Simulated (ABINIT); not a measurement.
# Mg2Si (Fm-3m): changed settings of a GW run in ABINIT

What do changed inputs do to GW on Mg2Si (Fm-3m)?

Program: ABINIT 10.8.3. Level of theory: PBE and many-body steps on it, plane waves. Results are calculated unless marked as measured.

## Step 1: The structure

Symmetry: Fm-3m, No. 225, cubic system. Conventional cell: a = 6.350 Å, b = 6.350 Å, c = 6.350 Å, α = 90.00°, β = 90.00°, γ = 90.00°. Mg has 4 Si at 2.75 Å nearest. Si has 8 Mg at 2.75 Å nearest. Farther neighbours are not listed.

As a file:

```cif
data_structure
_symmetry_space_group_name_H-M 'P 1'
_symmetry_Int_Tables_number 1
_cell_length_a 4.4901
_cell_length_b 4.4901
_cell_length_c 4.4901
_cell_angle_alpha 60.000
_cell_angle_beta 60.000
_cell_angle_gamma 60.000
_cell_volume 64.01
loop_
_atom_site_label
_atom_site_type_symbol
_atom_site_fract_x
_atom_site_fract_y
_atom_site_fract_z
_atom_site_occupancy
Mg1 Mg 0.25000 0.25000 0.25000 1
Mg2 Mg 0.75000 0.75000 0.75000 1
Si3 Si 0.00000 0.00000 0.00000 1
```

The cell and positions come from the Crystallography Open Database and are kept as given unless a step says otherwise.

## Step 2: Screening, 4×4×4 mesh, 252 bands, screening to 217.7 eV

This step: ABINIT 10.8.3; RPA screening on PBE, plane waves, norm-conserving pseudopotentials.

The RPA dielectric matrix is built and inverted for each q.

Contents of run.abi:

```
acell 3*1.0 Angstrom
rprim 
  -0.000000000000 3.175000000000 3.175000000000
  3.175000000000 -0.000000000000 3.175000000000
  3.175000000000 3.175000000000 -0.000000000000
ntypat 2
znucl 12 14
natom 3
typat 1 1 2
xred 
  0.250000000000 0.250000000000 0.250000000000
  0.750000000000 0.750000000000 0.750000000000
  0.000000000000 0.000000000000 0.000000000000
pp_dirpath "pseudos"
pseudos "Mg.upf, Si.upf"
ecut 38
ngkpt 4 4 4
nshiftk 1
shiftk 0 0 0
kptopt 1
chksymbreak 0
istwfk *1
occopt 1
irdwfk 1
optdriver 3
nband 252
ecuteps 8
inclvkb 2
awtr 1
symchi 1
indata_prefix "in"
outdata_prefix "out"
tmpdata_prefix "tmp"
```

Command:

```
$ OMP_NUM_THREADS=1 mpirun -n 8 abinit run.abi > log
```

Log:

```text
.Version 10.8.3 of ABINIT. v10.8.2 released Aug 2026.

 Symmetries : space group Fm -3 m (#225); Bravais cF (face-center cubic)
[... echo of the input left out ...]
== DATASET  1 ==================================================================
-   mpi_nproc: 8, omp_nthreads: 1 (-1 if OMP is not activated)

--- !DatasetInfo
iteration_state: {dtset: 1, }
dimensions: {natom: 3, nkpt: 8, mband: 252, nsppol: 1, nspinor: 1, nspden: 1, mpw: 4909, }
cutoff_energies: {ecut:  38.0, pawecutdg:  -1.0, }
electrons: {nelect:   2.40000000E+01, charge:   0.00000000E+00, occopt:   1.00000000E+00, tsmear:   1.00000000E-02, }

 SCREENING: Calculation of the susceptibility and dielectric matrices

 Based on a program developped by R.W. Godby, V. Olevano, G. Onida, and L. Reining.
 Incorporated in ABINIT by V. Olevano, G.-M. Rignanese, and M. Torrent.
.Using double precision arithmetic ; gwpc =  8

[... cell and pseudopotentials left out ...]
--------------------------------------------------------------------------------

 ==== K-mesh for the wavefunctions ====
 Number of points in the irreducible wedge :     8
[... list of points left out ...]
 Together with 48 symmetry operations and time-reversal symmetry
 yields    64 points in the full Brillouin Zone.

 ==== Q-mesh for the screening function ====
 Number of points in the irreducible wedge :     8
[... list of points left out ...]
 Together with 48 symmetry operations and time-reversal symmetry
 yields    64 points in the full Brillouin Zone.

 setmesh: FFT mesh size selected  =    36x   36x   36
          total number of points  =        46656

 vcoul_init : cutoff-mode = AUXILIARY_FUNCTION
 q-points for optical limit:   1
     1)      0.000010    0.000020    0.000030

- screening: taking advantage of time-reversal symmetry
- Maximum band index for partially occupied states nbvw = 12
- Remaining bands to be divided among processors   nbcw = 240
- Number of bands treated by each node ~30

 Number of electrons calculated from density =   24.0000; Expected =   24.0000
 average of density, n =  0.055559
 r_s =    1.6257
 omega_plasma =   22.7370 [eV]

 calculating chi0 at frequencies [eV] :
  1    0.000000E+00    0.000000E+00
  2    0.000000E+00    2.273696E+01

--------------------------------------------------------------------------------
  q-point number  1        q = ( 0.000000, 0.000000, 0.000000) [r.l.u.]
--------------------------------------------------------------------------------
[... chi0 elements left out ...]
 For q-point:  0.000010 0.000020 0.000030
  dielectric constant =  27.7270
  dielectric constant without local fields =  31.6029

  Average fulfillment of the sum rule on Im[epsilon] for q-point    1 :     74.37  [%]
[... wings left out ...]
  q-point number  2        q = ( 0.250000, 0.000000, 0.000000) [r.l.u.]
--------------------------------------------------------------------------------
[... chi0 elements left out ...]
  Average fulfillment of the sum rule on Im[epsilon] for q-point    2 :     79.76  [%]

 [... 6 further q-points ...]
```

It took 93 s on 8 MPI ranks of Arm Neoverse V2, shared host; peak memory 3.1 GiB; 12 min of CPU time.

This step gave:

| Property | Result |
| --- | --- |
| ε∞ with local fields, on this mesh, along the program's q direction | 27.73 |
| the same without local fields | 31.60 |
| plasma frequency | 22.74 eV |
| plane waves in the screening matrix | 459 |

Local fields lower ε∞ by 12 %.

## Step 3: Base

The self-energy is evaluated for the states that the input lists, and the levels follow from it, in one-shot runs by the linearised quasiparticle equation.

This step: G0W0 on PBE, plane waves, norm-conserving pseudopotentials.

Changes to run.abi since step 2:

```diff
@@ -24,8 +24,17 @@
 irdwfk 1
-optdriver 3
+optdriver 4
 nband 252
+gwcalctyp 0
+ecutsigx 38
+symsigma 1
+nkptgw 2
+kptgw 
+  0.0000000000 0.0000000000 0.0000000000
+  0.5000000000 0.5000000000 0.0000000000
+bdgw 
+  10 16
+  11 14
 ecuteps 8
-inclvkb 2
-awtr 1
-symchi 1
+irdscr 1
+ppmodel 1
 indata_prefix "in"
```

Log:

```text
.Version 10.8.3 of ABINIT. v10.8.2 released Aug 2026.

 Symmetries : space group Fm -3 m (#225); Bravais cF (face-center cubic)
[... echo of the input left out ...]
== DATASET  1 ==================================================================
-   mpi_nproc: 8, omp_nthreads: 1 (-1 if OMP is not activated)

--- !DatasetInfo
iteration_state: {dtset: 1, }
dimensions: {natom: 3, nkpt: 8, mband: 252, nsppol: 1, nspinor: 1, nspden: 1, mpw: 4909, }
cutoff_energies: {ecut:  38.0, pawecutdg:  -1.0, }
electrons: {nelect:   2.40000000E+01, charge:   0.00000000E+00, occopt:   1.00000000E+00, tsmear:   1.00000000E-02, }

 SIGMA: Calculation of the GW corrections

 Based on a program developped by R.W. Godby, V. Olevano, G. Onida, and L. Reining.
 Incorporated in ABINIT by V. Olevano, G.-M. Rignanese, and M. Torrent.
.Using double precision arithmetic ; gwpc =  8

[... cell and pseudopotentials left out ...]
--------------------------------------------------------------------------------

 ==== K-mesh for the wavefunctions ====
 Number of points in the irreducible wedge :     8
[... list of points left out ...]
 Together with 48 symmetry operations and time-reversal symmetry
 yields    64 points in the full Brillouin Zone.

 ==== Q-mesh for screening function ====
 Number of points in the irreducible wedge :     8
[... list of points left out ...]
 Together with 48 symmetry operations and time-reversal symmetry
 yields    64 points in the full Brillouin Zone.

 vcoul_init : cutoff-mode = AUXILIARY_FUNCTION
 q-points for optical limit:   1
     1)      0.000010    0.000020    0.000030
 setmesh: FFT mesh size selected  =    48x   48x   48
          total number of points  =       110592

 Number of electrons calculated from density =   24.0000; Expected =   24.0000
 average of density, n =  0.055559
 r_s =    1.6257
 omega_plasma =   22.7370 [eV]

 === KS Band Gaps ===
  >>>> For spin  1
   Minimum direct gap =   1.8612 [eV], located at k-point      :   0.0000  0.0000  0.0000
   Fundamental gap    =   0.2028 [eV], Top of valence bands at :   0.0000  0.0000  0.0000
                                       Bottom of conduction at :   0.5000  0.5000  0.0000
 SIGMA fundamental parameters:
 PLASMON POLE MODEL  1
 number of plane-waves for SigmaX                 4909
 number of plane-waves for SigmaC and W            459
 number of plane-waves for wavefunctions          4909
 number of bands                                   252
 number of independent spin polarizations            1
 number of spinorial components                      1
 number of k-points in IBZ                           8
 number of q-points in IBZ                           8
 number of symmetry operations                      48
 number of k-points in BZ                           64
 number of q-points in BZ                           64
 number of frequencies for dSigma/dE                 9
 frequency step for dSigma/dE [eV]                0.25
 number of omega for Sigma on real axis              0
 max omega for Sigma on real axis  [eV]           0.00
 zcut for avoiding poles [eV]                     0.10

 EPSILON^-1 parameters (SCR file):
 dimension of the eps^-1 matrix on file            459
 dimension of the eps^-1 matrix used               459
 number of plane-waves for wavefunctions          4909
 number of bands                                   252
 number of q-points in IBZ                           8
 number of frequencies                               2
 number of real frequencies                          1
 number of imag frequencies                          1

 matrix elements of self-energy operator (all in [eV])

 Perturbative Calculation

--- !SelfEnergy_ee
iteration_state: {dtset: 1, }
kpoint     : [   0.000,    0.000,    0.000, ]
spin       : 1
KS_gap     :    1.861
QP_gap     :    2.344
Delta_QP_KS:    0.482
data: !SigmaeeData |
     Band     E0 <VxcDFT>   SigX SigC(E0)      Z dSigC/dE  Sig(E)    E-E0       E
       10   4.112 -10.076 -11.371   0.469   0.754  -0.326 -10.699  -0.623   3.490
       11   4.112 -10.076 -11.371   0.469   0.754  -0.326 -10.699  -0.623   3.490
       12   4.112 -10.076 -11.371   0.469   0.754  -0.326 -10.699  -0.623   3.490
       13   5.974  -9.239  -5.128  -4.294   0.765  -0.307  -9.379  -0.140   5.834
       14   6.676  -9.526  -5.406  -4.008   0.764  -0.310  -9.441   0.085   6.761
       15   6.676  -9.526  -5.406  -4.008   0.764  -0.310  -9.441   0.085   6.761
       16   6.676  -9.526  -5.406  -4.008   0.764  -0.310  -9.441   0.085   6.761

--- !SelfEnergy_ee
iteration_state: {dtset: 1, }
kpoint     : [   0.500,    0.500,    0.000, ]
spin       : 1
KS_gap     :    2.150
QP_gap     :    2.580
Delta_QP_KS:    0.429
data: !SigmaeeData |
     Band     E0 <VxcDFT>   SigX SigC(E0)      Z dSigC/dE  Sig(E)    E-E0       E
       11   2.165  -9.784 -11.911   1.317   0.744  -0.345 -10.386  -0.602   1.563
       12   2.165  -9.784 -11.911   1.317   0.744  -0.345 -10.386  -0.602   1.563
       13   4.315  -7.735  -4.391  -3.567   0.777  -0.287  -7.908  -0.173   4.142
       14   4.520  -9.451  -5.929  -3.535   0.770  -0.300  -9.461  -0.010   4.510

== END DATASET(S) ==============================================================
================================================================================

 -outvars: echo values of variables after computation  --------
           etotal      0.0000000000E+00
            nband         252
             nkpt           8
          spgroup         225
 [... the other variables as echoed above ...]

 Calculation completed.
```

Elapsed: 36 s, on 8 MPI ranks; peak memory 3.4 GiB; 4.3 min of CPU time.

This step gave:

| Property | Result |
| --- | --- |
| G0W0 gap on the points computed | 0.6520 eV |
| starting gap on the mesh | 0.2028 eV |
| k of the valence top | 0, 0, 0 |
| k of the conduction bottom | 0.5, 0.5, 0 |
| Z at the valence top | 0.754 |
| Z at the conduction bottom | 0.777 |
| least direct G0W0 gap on the computed points | 2.344 eV |

The gap on the mesh goes from 0.20 eV to 0.65 eV, a correction of +0.45 eV.

## Step 4: Smaller part of the screening matrix

Changes to run.abi since step 3:

```diff
@@ -36,3 +36,3 @@
   11 14
-ecuteps 8
+ecuteps 4
 irdscr 1
```

Log:

```text
.Version 10.8.3 of ABINIT. v10.8.2 released Aug 2026.

 Symmetries : space group Fm -3 m (#225); Bravais cF (face-center cubic)
[... echo of the input left out ...]
== DATASET  1 ==================================================================
-   mpi_nproc: 8, omp_nthreads: 1 (-1 if OMP is not activated)

--- !DatasetInfo
iteration_state: {dtset: 1, }
dimensions: {natom: 3, nkpt: 8, mband: 252, nsppol: 1, nspinor: 1, nspden: 1, mpw: 4909, }
cutoff_energies: {ecut:  38.0, pawecutdg:  -1.0, }
electrons: {nelect:   2.40000000E+01, charge:   0.00000000E+00, occopt:   1.00000000E+00, tsmear:   1.00000000E-02, }

 SIGMA: Calculation of the GW corrections

 Based on a program developped by R.W. Godby, V. Olevano, G. Onida, and L. Reining.
 Incorporated in ABINIT by V. Olevano, G.-M. Rignanese, and M. Torrent.
.Using double precision arithmetic ; gwpc =  8

[... cell and pseudopotentials left out ...]
--------------------------------------------------------------------------------

 ==== K-mesh for the wavefunctions ====
 Number of points in the irreducible wedge :     8
[... list of points left out ...]
 Together with 48 symmetry operations and time-reversal symmetry
 yields    64 points in the full Brillouin Zone.

 ==== Q-mesh for screening function ====
 Number of points in the irreducible wedge :     8
[... list of points left out ...]
 Together with 48 symmetry operations and time-reversal symmetry
 yields    64 points in the full Brillouin Zone.

 vcoul_init : cutoff-mode = AUXILIARY_FUNCTION
 q-points for optical limit:   1
     1)      0.000010    0.000020    0.000030
 setmesh: FFT mesh size selected  =    48x   48x   48
          total number of points  =       110592

 Number of electrons calculated from density =   24.0000; Expected =   24.0000
[...]
number of omega for Sigma on real axis              0
 max omega for Sigma on real axis  [eV]           0.00
 zcut for avoiding poles [eV]                     0.10

 EPSILON^-1 parameters (SCR file):
 dimension of the eps^-1 matrix on file            459
 dimension of the eps^-1 matrix used               169
 number of plane-waves for wavefunctions          4909
 number of bands                                   252
 number of q-points in IBZ                           8
 number of frequencies                               2
 number of real frequencies                          1
 number of imag frequencies                          1

 matrix elements of self-energy operator (all in [eV])

 Perturbative Calculation

--- !SelfEnergy_ee
iteration_state: {dtset: 1, }
kpoint     : [   0.000,    0.000,    0.000, ]
spin       : 1
KS_gap     :    1.861
QP_gap     :    2.347
Delta_QP_KS:    0.486
data: !SigmaeeData |
     Band     E0 <VxcDFT>   SigX SigC(E0)      Z dSigC/dE  Sig(E)    E-E0       E
       10   4.112 -10.076 -11.371   0.515   0.754  -0.326 -10.665  -0.588   3.524
       11   4.112 -10.076 -11.371   0.515   0.754  -0.326 -10.665  -0.588   3.524
       12   4.112 -10.076 -11.371   0.515   0.754  -0.326 -10.665  -0.588   3.524
[...]
--- !SelfEnergy_ee
iteration_state: {dtset: 1, }
kpoint     : [   0.500,    0.500,    0.000, ]
spin       : 1
KS_gap     :    2.150
QP_gap     :    2.569
Delta_QP_KS:    0.419
data: !SigmaeeData |
     Band     E0 <VxcDFT>   SigX SigC(E0)      Z dSigC/dE  Sig(E)    E-E0       E
[...]
13   4.315  -7.735  -4.391  -3.563   0.777  -0.287  -7.905  -0.170   4.145
       14   4.520  -9.451  -5.929  -3.549   0.770  -0.299  -9.472  -0.020   4.499

== END DATASET(S) ==============================================================
================================================================================

 -outvars: echo values of variables after computation  --------
           etotal      0.0000000000E+00
            nband         252
             nkpt           8
          spgroup         225
 [... the other variables as echoed above ...]

 Calculation completed.
```

It took 8.3 s on 8 MPI ranks; peak memory 2.1 GiB.

Numbers from this step:

* G0W0 gap on the points computed: 0.6210 eV
* starting gap on the mesh: 0.2028 eV
* k of the valence top: 0, 0, 0
* k of the conduction bottom: 0.5, 0.5, 0
* Z at the valence top: 0.754
* Z at the conduction bottom: 0.777
* least direct G0W0 gap on the computed points: 2.347 eV

## Step 5: Fewer bands in the self-energy

Changes to run.abi since step 4:

```diff
@@ -25,3 +25,3 @@
 optdriver 4
-nband 252
+nband 22
 gwcalctyp 0
@@ -36,3 +36,3 @@
   11 14
-ecuteps 4
+ecuteps 8
 irdscr 1
```

Log:

```text
.Version 10.8.3 of ABINIT. v10.8.2 released Aug 2026.

 Symmetries : space group Fm -3 m (#225); Bravais cF (face-center cubic)
[... echo of the input left out ...]
== DATASET  1 ==================================================================
-   mpi_nproc: 8, omp_nthreads: 1 (-1 if OMP is not activated)

--- !DatasetInfo
iteration_state: {dtset: 1, }
dimensions: {natom: 3, nkpt: 8, mband: 22, nsppol: 1, nspinor: 1, nspden: 1, mpw: 4909, }
cutoff_energies: {ecut:  38.0, pawecutdg:  -1.0, }
electrons: {nelect:   2.40000000E+01, charge:   0.00000000E+00, occopt:   1.00000000E+00, tsmear:   1.00000000E-02, }

 SIGMA: Calculation of the GW corrections

 Based on a program developped by R.W. Godby, V. Olevano, G. Onida, and L. Reining.
 Incorporated in ABINIT by V. Olevano, G.-M. Rignanese, and M. Torrent.
.Using double precision arithmetic ; gwpc =  8

[... cell and pseudopotentials left out ...]
--------------------------------------------------------------------------------

 ==== K-mesh for the wavefunctions ====
 Number of points in the irreducible wedge :     8
[... list of points left out ...]
 Together with 48 symmetry operations and time-reversal symmetry
 yields    64 points in the full Brillouin Zone.

 ==== Q-mesh for screening function ====
 Number of points in the irreducible wedge :     8
[... list of points left out ...]
 Together with 48 symmetry operations and time-reversal symmetry
 yields    64 points in the full Brillouin Zone.

 vcoul_init : cutoff-mode = AUXILIARY_FUNCTION
 q-points for optical limit:   1
     1)      0.000010    0.000020    0.000030
 setmesh: FFT mesh size selected  =    48x   48x   48
          total number of points  =       110592

 Number of electrons calculated from density =   24.0000; Expected =   24.0000
[...]
number of omega for Sigma on real axis              0
 max omega for Sigma on real axis  [eV]           0.00
 zcut for avoiding poles [eV]                     0.10

 EPSILON^-1 parameters (SCR file):
 dimension of the eps^-1 matrix on file            459
 dimension of the eps^-1 matrix used               459
 number of plane-waves for wavefunctions          4909
 number of bands                                   252
 number of q-points in IBZ                           8
 number of frequencies                               2
 number of real frequencies                          1
 number of imag frequencies                          1

 matrix elements of self-energy operator (all in [eV])

 Perturbative Calculation

--- !SelfEnergy_ee
iteration_state: {dtset: 1, }
kpoint     : [   0.000,    0.000,    0.000, ]
spin       : 1
KS_gap     :    1.861
QP_gap     :    2.321
Delta_QP_KS:    0.459
data: !SigmaeeData |
     Band     E0 <VxcDFT>   SigX SigC(E0)      Z dSigC/dE  Sig(E)    E-E0       E
       10   4.112 -10.076 -11.371   1.890   0.772  -0.296  -9.617   0.459   4.572
       11   4.112 -10.076 -11.371   1.890   0.772  -0.296  -9.617   0.459   4.572
       12   4.112 -10.076 -11.371   1.890   0.772  -0.296  -9.617   0.459   4.572
[...]
--- !SelfEnergy_ee
iteration_state: {dtset: 1, }
kpoint     : [   0.500,    0.500,    0.000, ]
spin       : 1
KS_gap     :    2.150
QP_gap     :    2.483
Delta_QP_KS:    0.333
data: !SigmaeeData |
     Band     E0 <VxcDFT>   SigX SigC(E0)      Z dSigC/dE  Sig(E)    E-E0       E
[...]
13   4.315  -7.735  -4.391  -2.650   0.790  -0.266  -7.187   0.549   4.864
       14   4.520  -9.451  -5.929  -2.435   0.785  -0.274  -8.598   0.854   5.373

== END DATASET(S) ==============================================================
================================================================================

 -outvars: echo values of variables after computation  --------
           etotal      0.0000000000E+00
            nband          22
             nkpt           8
          spgroup         225
 [... the other variables as echoed above ...]

 Calculation completed.
```

The job ended after 6.6 s (8 MPI ranks; peak memory 2.2 GiB; 42 s of CPU time).

This step gave:

```yaml
g0w0_gap_on_the_points_computed: 0.2920 eV
starting_gap_on_the_mesh: 0.2028 eV
k_of_the_valence_top: 0, 0, 0
k_of_the_conduction_bottom: 0.5, 0.5, 0
z_at_the_valence_top: 0.772
z_at_the_conduction_bottom: 0.79
least_direct_g0w0_gap_on_the_computed_points: 2.320 eV
```

[end of part 1 of 2]

[Paths, hosts, dates, memory and timing lines, banners, echoed tables and standing remarks are left out of the program output.]

[Logs are printed without paths, hosts, clocks, repeated set-up lines and the standing remarks that a program may print on its own settings, such as how far it seeks lower states.]

[Runs of the session that timed out or met a known fault of the program may be left out.]

[Hosts, paths, dates, database ids (printed as entryN), source tags and the programs' standing remarks are cut or masked in the printed files.]

[G0W0 gaps are taken among the corrected bands and points alone; a level outside them can change the order at an edge.]

[Where the unnamed code stands beside ABINIT at settings called matched, ABINIT's density can come from a denser mesh and the files from another edition; pairs whose starting gaps differed by over 0.03 eV were left out, so agreement reads better than it is.]
